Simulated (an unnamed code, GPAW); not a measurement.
# RbZnCl3 (model structure): what the settings do to the optical spectrum

How far do the settings move the optical read-outs of RbZnCl3 (model structure)? The structure is a model built here, which may or may not match a known phase. It was built so: All Cd replaced by Zn and Cs replaced by Rb in the Pm-3m structure of CsCdCl3. The cell is first relaxed with the unnamed code.

Main program and level: GPAW 26.7.0; DFT, PBE, plane-wave PAW (GPAW data sets), scalar-relativistic, RPA, optical limit.

## (1) Set-up

Symmetry: Pm-3m, No. 221, cubic system. The conventional cell has a = 4.890 Å, b = 4.890 Å, c = 4.890 Å, α = 90.00°, β = 90.00°, γ = 90.00°. Rb has 12 Cl at 3.46 Å nearest. Nearest to Zn lie 6 Cl at 2.44 Å. Nearest to Cl lie 2 Zn at 2.44 Å and 4 Rb at 3.46 Å. All Cd replaced by Zn and Cs replaced by Rb in the Pm-3m structure of CsCdCl3. Farther neighbours and most contacts between anions are not listed.

## (2) Relaxation

The structure was built or cut out here, so it is relaxed before any spectrum is computed.

This step: DFT, PBE, plane-wave PAW, default files, scalar-relativistic, relaxation (unnamed code).

Contents of input.yaml:

```yaml
crystal:
  lattice:
    - [4.88979827, 0.0, 0.0]
    - [0.0, 4.88979827, 0.0]
    - [0.0, 0.0, 4.88979827]
  atoms:
    - { symbol: Rb, position: [0.0, 0.0, 0.0] }
    - { symbol: Zn, position: [0.5, 0.5, 0.5] }
    - { symbol: Cl, position: [0.5, 0.5, 0.0] }
    - { symbol: Cl, position: [0.5, 0.0, 0.5] }
    - { symbol: Cl, position: [0.0, 0.5, 0.5] }
kpoints:
  mp_grid: { grid: [5, 5, 5] }
scf:
  occupations: { method: fermi_dirac, width: 0.05 }
hamiltonian:
  xc: pbe
output:
  forces: true
  stress: true
relax:
  f_tol: 0.02
  max_steps: 50
  cell: {}
```

Command:

```console
> dft run input.yaml --threads 1 --pin off --max-ram 4096MiB --backend cpu --events-out ev --progress --plain --runs-dir out
```

Numbers of over 12 decimals in the logs are rounded to 6 here.

The log of the run:

```text
Engine: dft, aarch64-unknown-linux-gnu
Pseudopotentials: kind: paw
Pseudopotential: Rb, paw, valence charge 9, recommended cutoff 420 eV (normal), Rb.paw
Pseudopotential: Zn, paw, valence charge 12, recommended cutoff 420 eV (normal), Zn.paw
Pseudopotential: Cl, paw, valence charge 7, recommended cutoff 420 eV (normal), Cl.paw
Functional definition: PBE
  parameter kappa = 0.804
[...]
F+E_penalty+E_count = -9831.99258103 eV   max|allowed force component| = 5.811e-30 eV/Å   (the final SCF, on the basis selected at the relaxed cell)
  cell:  # Å, volume = 125.5748 Å³
    - [5.007653, 0, 0]
    - [0, 5.007653, 0]
    - [0, 0.0, 5.007653]
  atoms:
    - { symbol: Rb, position: [0, 0, 0] }
    - { symbol: Zn, position: [0.5, 0.5, 0.5] }
    - { symbol: Cl, position: [0.5, 0.5, 0] }
    - { symbol: Cl, position: [0.5, 0, 0.5] }
    - { symbol: Cl, position: [0, 0.5, 0.5] }
[key lines of the parts left out:]
SCF converged after 7 iterations
Free energy (F): -9831.992581 eV
Fermi energy:    3.661943 eV
P = ⅓ Tr σ = 0.0054 GPa (0.054 kbar)
```

The job ended after 8.6 s (1 thread of Arm Neoverse V2, shared host; peak memory 0.37 GiB).

The steps of the relaxation:

| step | energy less that of the first step (eV) | largest force component (eV/Å) | pressure (GPa) | volume (Å³) |
| --- | --- | --- | --- | --- |
| 1 | 0.0000 | 0.0000 | 2.98 | 116.92 |
| 2 | -0.0639 | 0.0000 | 1.02 | 122.22 |
| 3 | -0.0738 | 0.0000 | 0.12 | 125.18 |
| 4 | -0.0739 | 0.0000 | 0.01 | 125.57 |
| 5* | -0.0753 | 0.0000 | 0.01 | 125.57 |

Relaxation steps marked * repeat the geometry before them on a plane-wave basis chosen anew for their cell, so energy and pressure can jump there.

Forces are held to the 48 operations that the run works with; a distortion that breaks them can't arise in this run.

| conventional cell, symmetrised | before | after | change |
| --- | --- | --- | --- |
| a (Å) | 4.890 | 5.008 | +2.4 % |
| b (Å) | 4.890 | 5.008 | +2.4 % |
| c (Å) | 4.890 | 5.008 | +2.4 % |
| volume (Å³/atom) | 23.38 | 25.11 | +7.4 % |

The relaxed structure:

```xyz
5
Lattice="5.0077 0.0000 0.0000 0.0000 5.0077 0.0000 0.0000 0.0000 5.0077" Properties=species:S:1:pos:R:3 pbc="T T T"
Rb    0.0000    0.0000    0.0000
Zn    2.5038    2.5038    2.5038
Cl    2.5038    2.5038    0.0000
Cl    2.5038    0.0000    2.5038
Cl    0.0000    2.5038    2.5038
```

The relaxation ends with a pressure of 0.01 GPa.

## (3) Ground state

First the ground state: is it a metal or has it a gap?

This step: DFT, PBE, plane-wave PAW (GPAW data sets), scalar-relativistic, ground state (GPAW 26.7.0).

Contents of gs.py:

```python
from ase import Atoms
from ase.dft.bandgap import bandgap
from gpaw import GPAW, PW, FermiDirac

atoms = Atoms(['Rb', 'Zn', 'Cl', 'Cl', 'Cl'],
              cell=[[5.007652597100, 0.000000000000, 0.000000000000],
                    [0.000000000000, 5.007652597100, 0.000000000000],
                    [0.000000000000, 0.000000000000, 5.007652597100]],
              scaled_positions=[[1.000000000000, 0.000000000000, 0.000000000000],
                                [0.500000000000, 0.500000000000, 0.500000000000],
                                [0.500000000000, 0.500000000000, 1.000000000000],
                                [0.500000000000, 1.000000000000, 0.500000000000],
                                [0.000000000000, 0.500000000000, 0.500000000000]],
              pbc=[True, True, True])
atoms.calc = GPAW(mode=PW(500), xc='PBE', kpts={'size': (5, 5, 5), 'gamma': True},
                  occupations=FermiDirac(0.05), maxiter=150, txt='gs.txt')
print('energy (eV)', atoms.get_potential_energy())
print('Fermi level (eV)', atoms.calc.get_fermi_level())
print('valence electrons', atoms.calc.get_number_of_electrons())
print('gap (eV)', bandgap(atoms.calc, output=None)[0])
print('direct gap (eV)', bandgap(atoms.calc, direct=True, output=None)[0])
atoms.calc.write('gs.gpw')
```

Command:

```console
> OMP_NUM_THREADS=1 python gs.py
```

The log of the run:

```text
__  _  _
 | _ |_)|_||  |
 |__||  | ||/\| - 26.7.0

Versions:
  Python: 3.12.14
  ASE:    3.29.0
  Numpy:  2.5.5
  Scipy:  1.18.1
  Libxc:  7.0.0

Input parameters:
  mode=PW(ecut=500.0),
  kpts=MonkhorstPack(size=(5, 5, 5), gamma=True),
  maxiter=150,
  occupations=Occupations(name='fermi-dirac', width=0.05, fixmagmom=False),
  xc=XC(name='PBE')

Diagonalizing LCAO Hamiltonian
Converting LCAO to pw mode
[...]
|         24 |         9.326 |     0.000 |
|         25 |         9.326 |     0.000 |

Gap: 1.475 eV
Transition (v -> c):
  (s=0, k=9, n=20, [0.40, 0.40, 0.40]) -> (s=0, k=0, n=21, [0.00, 0.00, 0.00])
Direct/indirect transitions are different
Direct gap: 1.813 eV
Transition at: (s=0, k=0, n=20, [0.00, 0.00, 0.00])

--- standard output ---
energy (eV) -14.608625
Fermi level (eV) 2.143679
valence electrons 42.0
gap (eV) 1.474943
direct gap (eV) 1.812778
[key lines of the parts left out:]
Converged in 11 steps
Free energy:     -14.608625
dipole moment: (-37.937158, -37.937158, -37.937158)  # |e|*Ang
```

Read-outs, printed or worked out from the files:

```
energy                 : -14.61 eV
Fermi energy           : 2.144 eV
gap on the k-mesh      : 1.475 eV
direct gap on the mesh : 1.813 eV
electrons              : 42
```

There is a gap, 1.47 eV on this mesh (points off the mesh can give less), so no carriers' term is needed.

## (4) Bands for the response

At the fixed density, many empty bands are solved on the mesh of the response, since the spectrum sums over them.

This step: DFT, PBE, plane-wave PAW (GPAW data sets), scalar-relativistic, bands at fixed density (GPAW 26.7.0).

Contents of nscf.py:

```python
from ase.dft.bandgap import bandgap
from gpaw import GPAW, FermiDirac

calc = GPAW('gs.gpw').fixed_density(kpts={'size': (6, 6, 6), 'gamma': True}, nbands=68, convergence={'bands': 62},
                                    occupations=FermiDirac(0.001), txt='nscf.txt')
print('gap (eV)', bandgap(calc, output=None)[0])
print('direct gap (eV)', bandgap(calc, direct=True, output=None)[0])
print('top band over the Fermi level (eV)', min(calc.get_eigenvalues(kpt=k)[61] for k in range(len(calc.get_ibz_k_points()))) - calc.get_fermi_level())
calc.write('full.gpw', mode='all')
```

Command:

```console
> OMP_NUM_THREADS=1 python nscf.py
```

The log of the run:

```text
Diagonalizing LCAO Hamiltonian
Converting LCAO to pw mode
convergence criteria:
- Maximum integral of absolute [eigenst]ate change: 4e-08 eV^2 / valence electron
maximum number of iterations: 150

SCF iterations
|iter     |      energy | eigst |  dens |
|iter:   1||             | +3.73 |       |
|iter:   2||             | +2.48 |       |
|iter:   3||             | +1.57 |       |
[...]
|iter:  20||             | -7.11 |       |
|iter:  21||             | -7.38 |       |
|iter:  22||             | -7.53c|       |
SCF steps: 22
  __  _  _
 | _ |_)|_||  |
 |__||  | ||/\| - 26.7.0

Versions:
  Python: 3.12.14
  ASE:    3.29.0
  Numpy:  2.5.5
  Scipy:  1.18.1
  Libxc:  7.0.0

Input parameters:
  mode=PW(ecut=500.0),
  convergence={'bands': 62},
  gpts=array([27, 27, 27]),
  kpts=MonkhorstPack(size=(6, 6, 6), gamma=True),
  maxiter=150,
  nbands=68,
  occupations=Occupations(name='fermi-dirac', width=0.001, fixmagmom=False),
  parallel={},
  xc=XC(name='PBE')

--- standard output ---
gap (eV) 1.396807
direct gap (eV) 1.812778
top band over the Fermi level (eV) 23.188263
```

This step gave:

| Item | Value |
| --- | --- |
| gap on the k-mesh | 1.397 eV |

## (5) Dielectric function, RPA

Local fields let the induced charge screen the field inside the cell, which as a rule lowers ε, most along directions where the density is uneven.

This step: DFT, PBE, plane-wave PAW (GPAW data sets), scalar-relativistic, RPA, optical limit (GPAW 26.7.0).

Contents of df.py:

```python
from gpaw.response.df import DielectricFunction

df = DielectricFunction('full.gpw', frequencies={'type': 'nonlinear', 'domega0': 0.03, 'omega2': 8},
                        ecut=60,
                        eta=0.15,
                        nbands=62,
                        txt='df.txt')
for direction in ['x']:
    df.get_dielectric_function(xc='RPA', direction=direction, filename=f'df_{direction}.csv')
```

Command:

```console
> OMP_NUM_THREADS=1 python df.py
```

The log of the run:

```text
Using integrator: PointIntegrator
NonLinearFrequencyDescriptor(from 0.000 to 50.622 eV, 467 points)
Nonperiodic BCs:  [False False False]
Using integrator: PointIntegrator
NonLinearFrequencyDescriptor(from 0.000 to 50.622 eV, 467 points)
Nonperiodic BCs:  [False False False]

Calculating chi0 body with:
    Ground state adapter containing:
    Number of spins: 1
    Number of kpoints: 216
    Number of irreducible kpoints: 20
    Number of completely occupied states: 21
    Number of partially occupied states: 21

    Linear response parametrization:
    q_c: [0.0, 0.0, 0.0]
[...]
Calculating chi0 optical extensions with:
    Ground state adapter containing:
    Number of spins: 1
    Number of kpoints: 216
    Number of irreducible kpoints: 20
    Number of completely occupied states: 21
    Number of partially occupied states: 21

    Linear response parametrization:
    Number of frequency points: 467
    Planewave cutoff: 60.0
    Number of bands: 62
    Number of planewaves: 147
    Broadening (eta): 0.15
Integrating chi0 head and wings.

Symmetries of q_c:
    Direct symmetries (Uq -> q): 48
    Indirect symmetries (TUq -> q): 0
In total 48 allowed symmetries.

20 groups of equivalent kpoints. 90.740741% reduction.

Integral kind: spectral function wings
```

This step gave:

* electronic dielectric constant ε∞, mean over x, y and z (by symmetry where fewer were run): 3.388
* main peak of Im epsilon, first axis: 8.642 eV

The Im ε, E ∥ x has structure finer than the step of the table below, so its rows give means over 1 eV, whole bins alone (the curve runs from 0 to 21.9 eV). Peaks (eV: height): 2.9: 1.05, 4.2: 1.53, 5.6: 2.21, 6.5: 2.40, 7.2: 2.84, 8.6: 2.95, 12.3: 2.19.

Values under the direct gap are tails of Lorentzian lines. Table of Im ε, E ∥ x by photon energy; means over each step:

| photon energy (eV) | Im ε, E ∥ x |
| --- | --- |
| 1 | 0.0439 |
| 2 | 0.343 |
| 3 | 0.825 |
| 4 | 0.906 |
| 5 | 1.70 |
| 6 | 1.97 |
| 7 | 2.29 |
| 8 | 2.57 |
| 9 | 2.80 |
| 10 | 2.36 |
| 11 | 1.81 |
| 12 | 1.97 |
| 13 | 1.72 |
| 14 | 1.23 |
| 15 | 1.12 |
| 16 | 1.07 |
| 17 | 0.991 |
| 18 | 1.03 |
| 19 | 1.08 |
| 20 | 0.870 |
| 21 | 0.894 |

## (6) ALDA kernel

The adiabatic LDA kernel adds short-range exchange and correlation to the response; in crystals it binds no excitons.

This step: DFT, PBE, plane-wave PAW (GPAW data sets), scalar-relativistic, linear-response TDDFT with the ALDA kernel, optical limit (GPAW 26.7.0).

Edit df.py of step 5 so:

```diff
@@ -8,2 +8,2 @@
 for direction in ['x']:
-    df.get_dielectric_function(xc='RPA', direction=direction, filename=f'df_{direction}.csv')
+    df.get_dielectric_function(xc='ALDA', direction=direction, filename=f'df_{direction}.csv')
```

Command:

```console
> OMP_NUM_THREADS=1 python df.py
```

The log of the run:

```text
Using integrator: PointIntegrator
NonLinearFrequencyDescriptor(from 0.000 to 50.622 eV, 467 points)
Nonperiodic BCs:  [False False False]
Using integrator: PointIntegrator
NonLinearFrequencyDescriptor(from 0.000 to 50.622 eV, 467 points)
Nonperiodic BCs:  [False False False]

Calculating chi0 body with:
    Ground state adapter containing:
    Number of spins: 1
    Number of kpoints: 216
    Number of irreducible kpoints: 20
    Number of completely occupied states: 21
    Number of partially occupied states: 21

    Linear response parametrization:
    q_c: [0.0, 0.0, 0.0]
[...]
Calculating chi0 optical extensions with:
    Ground state adapter containing:
    Number of spins: 1
    Number of kpoints: 216
    Number of irreducible kpoints: 20
    Number of completely occupied states: 21
    Number of partially occupied states: 21

    Linear response parametrization:
    Number of frequency points: 467
    Planewave cutoff: 60.0
    Number of bands: 62
    Number of planewaves: 147
    Broadening (eta): 0.15
Integrating chi0 head and wings.

Symmetries of q_c:
    Direct symmetries (Uq -> q): 48
    Indirect symmetries (TUq -> q): 0
In total 48 allowed symmetries.

20 groups of equivalent kpoints. 90.740741% reduction.

Integral kind: spectral function wings
```

This step gave:

| Item | Value |
| --- | --- |
| electronic dielectric constant ε∞, mean over x, y and z (by symmetry where fewer were run) | 3.517 |
| main peak of Im epsilon, first axis | 8.611 eV |

The Im ε has structure finer than the step of the table below, so its rows give means over 0.5 eV, whole bins alone (the curve runs from 0 to 21.9 eV). Peaks (eV: height): base run 2.86: 1.05, 4.24: 1.53, 5.61: 2.21, 6.55: 2.40, 7.15: 2.84, 8.64: 2.95, 12.34: 2.19; ALDA kernel 2.86: 1.09, 4.24: 1.60, 5.61: 2.29, 7.10: 2.94, 8.64: 3.16, 12.26: 2.43.

The runs together. Table of Im ε by photon energy; means over each step:

| photon energy (eV) | base run | ALDA kernel |
| --- | --- | --- |
| 0.5 | 0.0141 | 0.0147 |
| 1.0 | 0.0371 | 0.0385 |
| 1.5 | 0.158 | 0.163 |
| 2.0 | 0.320 | 0.330 |
| 2.5 | 0.628 | 0.657 |
| 3.0 | 0.976 | 1.01 |
| 3.5 | 0.490 | 0.507 |
| 4.0 | 0.976 | 1.04 |
| 4.5 | 1.27 | 1.31 |
| 5.0 | 1.86 | 1.95 |
| 5.5 | 1.99 | 2.07 |
| 6.0 | 1.87 | 1.94 |
| 6.5 | 2.14 | 2.25 |
| 7.0 | 2.39 | 2.54 |
| 7.5 | 2.19 | 2.41 |
| 8.0 | 2.60 | 2.91 |
| 8.5 | 2.85 | 3.08 |
| 9.0 | 2.82 | 2.92 |
| 9.5 | 2.55 | 2.73 |
| 10.0 | 2.47 | 2.58 |
| 10.5 | 2.00 | 2.11 |
| 11.0 | 1.82 | 1.90 |
| 11.5 | 1.70 | 1.82 |
| 12.0 | 2.00 | 2.21 |
| 12.5 | 2.08 | 2.25 |
| 13.0 | 1.69 | 1.72 |
| 13.5 | 1.42 | 1.46 |
| 14.0 | 1.19 | 1.25 |
| 14.5 | 1.14 | 1.24 |
| 15.0 | 1.07 | 1.21 |
| 15.5 | 1.20 | 1.36 |
| 16.0 | 1.03 | 1.19 |
| 16.5 | 1.03 | 1.21 |
| 17.0 | 0.967 | 1.15 |
| 17.5 | 1.03 | 1.24 |
| 18.0 | 1.02 | 1.20 |
| 18.5 | 1.05 | 1.25 |
| 19.0 | 1.11 | 1.23 |
| 19.5 | 0.984 | 1.03 |
| 20.0 | 0.851 | 0.916 |
| 20.5 | 0.884 | 1.01 |
| 21.0 | 0.925 | 0.980 |
| 21.5 | 0.782 | 0.785 |

ε∞ goes from 3.39 to 3.52 and the main peak goes from 8.64 to 8.61 eV.

## (7) Results

```json
{"electronic dielectric constant ε∞, mean over x, y and z (by symmetry where fewer were run) (RPA)": "3.39", "main peak of Im epsilon, first axis": "8.64 eV"}
```

ε∞ moves in “ALDA kernel” (+4 %). On the mesh the gap is 1.40 eV and the least direct gap 1.81 eV, so on this mesh the band edges lie at different points. In the base spectrum excitons and phonon-assisted transitions are missing; PBE gaps are as a rule too small, which pulls the onset down and ε∞ up. The sum runs over mesh points, so small or evenly spaced maxima can still be ripples of the mesh. In this version of GPAW the matrix elements of the optical limit are incomplete, which can lower ε − 1 by up to a tenth where first-row anions or d states rule, and shift it by more in d metals.

[Machine, clock and banner lines and Python warnings are left out of the logs.]

[Logs are printed without paths, hosts, clocks, repeated set-up lines and the standing remarks that a program may print on its own settings, such as how far it seeks lower states.]

[Hosts, paths, dates, database ids (printed as entryN), source tags and the programs' standing remarks are cut or masked in the printed files.]
